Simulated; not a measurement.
## InAs (F-43m): optical mode 3, moving along [-110] against strain, fitted and tested on a withheld row

The database entry behind the starting cell differs from later determinations by our own check (about 0.4 % short), so it need not match the best structure at ambient conditions.

System: InAs (F-43m), 1 As and 1 In in the cell. From the study “InAs (F-43m): modes against uniaxial strain along [110]”.

Method: DFT r2SCAN, scalar-relativistic, plane waves, PAW; PAW set soft_1. Settings shared by all rows: cutoff 500 eV, Gaussian occupations, smearing width 0.01 eV. These are harmonic frequencies at zero temperature: anharmonic shifts, linewidths and thermal expansion are left out. The PAW files were made for PBE; the program adapts parts of them to the functional of the run, but their partial waves stay those of PBE, an approximation that was not tested in this session. Only the zone centre was solved, so an instability at another wavevector cannot show here. The k mesh is shifted off Γ, so the gap on the mesh misses a band edge that lies there. The shift also lowers the symmetry that the program can use, which splits degenerate modes slightly; labels are left out.

Optical modes are counted from below at rest and tracked from member to member by their patterns, and modes that stay within 0.3 cm⁻¹ of each other stand once; labels, where given, are those at rest; the edges not held and the atoms are relaxed in each cell; all runs use 12×12×12 k points and Gaussian smearing of 0.01 eV.

Computed values, one withheld:

```
strain (%)  optical mode 3, moving along [-110] (cm⁻¹)
        -4                                      211.36
        -3                                      210.96
        -2                                      210.62
        -1                                      210.35
         0                                      210.18
         1                                      210.07
         2                                           ?
         3                                      210.00
         4                                      210.07
```

Choose a law, fit it, and give the withheld optical mode 3, moving along [-110] (strain = 2 %).

**Law.** A mode that keeps its pattern shifts smoothly with strain, linearly at first; a cubic holds the slope and its change. In symbols, ω = c0 + c1 x + c2 x² + c3 x³, x in %, with optical mode 3, moving along [-110] in cm⁻¹.

**Fit.** Least squares on 8 rows gives c0 = 210.178, c1 = -0.15106, c2 = 0.033576 and c3 = -6.8823e-4.

```
strain (%)  computed      fit  computed − fit
        -4    211.36  211.364          -0.004
        -3    210.96  210.952           0.008
        -2    210.62  210.620           0.000
        -1    210.35  210.363          -0.013
         0    210.18  210.178           0.002
         1    210.07  210.060           0.010
         3    210.00  210.008          -0.008
         4    210.07  210.067           0.003
```

At zero strain the mode shifts by -0.151 cm⁻¹, or -0.0719 %, for each percent of strain.

**Prediction.** At strain = 2 % the law predicts 210.005 cm⁻¹. The computed value is 210.01 cm⁻¹, within one unit of its last digit of the prediction. The row lies between fitted rows, so this is an interpolation. The miss is of the size of the rounding of the printed values.

Wall times in the study that this comes from, which may hold more runs than are used here (r2SCAN, InAs, 2 atoms, cutoff 500 eV), all on 4 threads of AMD EPYC 9B45 (Zen 5), shared host:

| run | k-mesh | runs | wall time |
| --- | --- | --- | --- |
| cell relaxation | 10×10×10 | 1 | 5.8 s |
| cell relaxation | 12×12×12 | 9 | 7.5 to 46 s each |
| DFPT phonons | 12×12×12 | 9 | 43 s to 2.3 min each |

[Logs are printed without paths, hosts, clocks, repeated set-up lines and the standing remarks that a program may print on its own settings, such as how far it seeks lower states.]

[Hosts, paths, dates, database ids (printed as entryN), source tags and the programs' standing remarks are cut or masked in the printed files.]
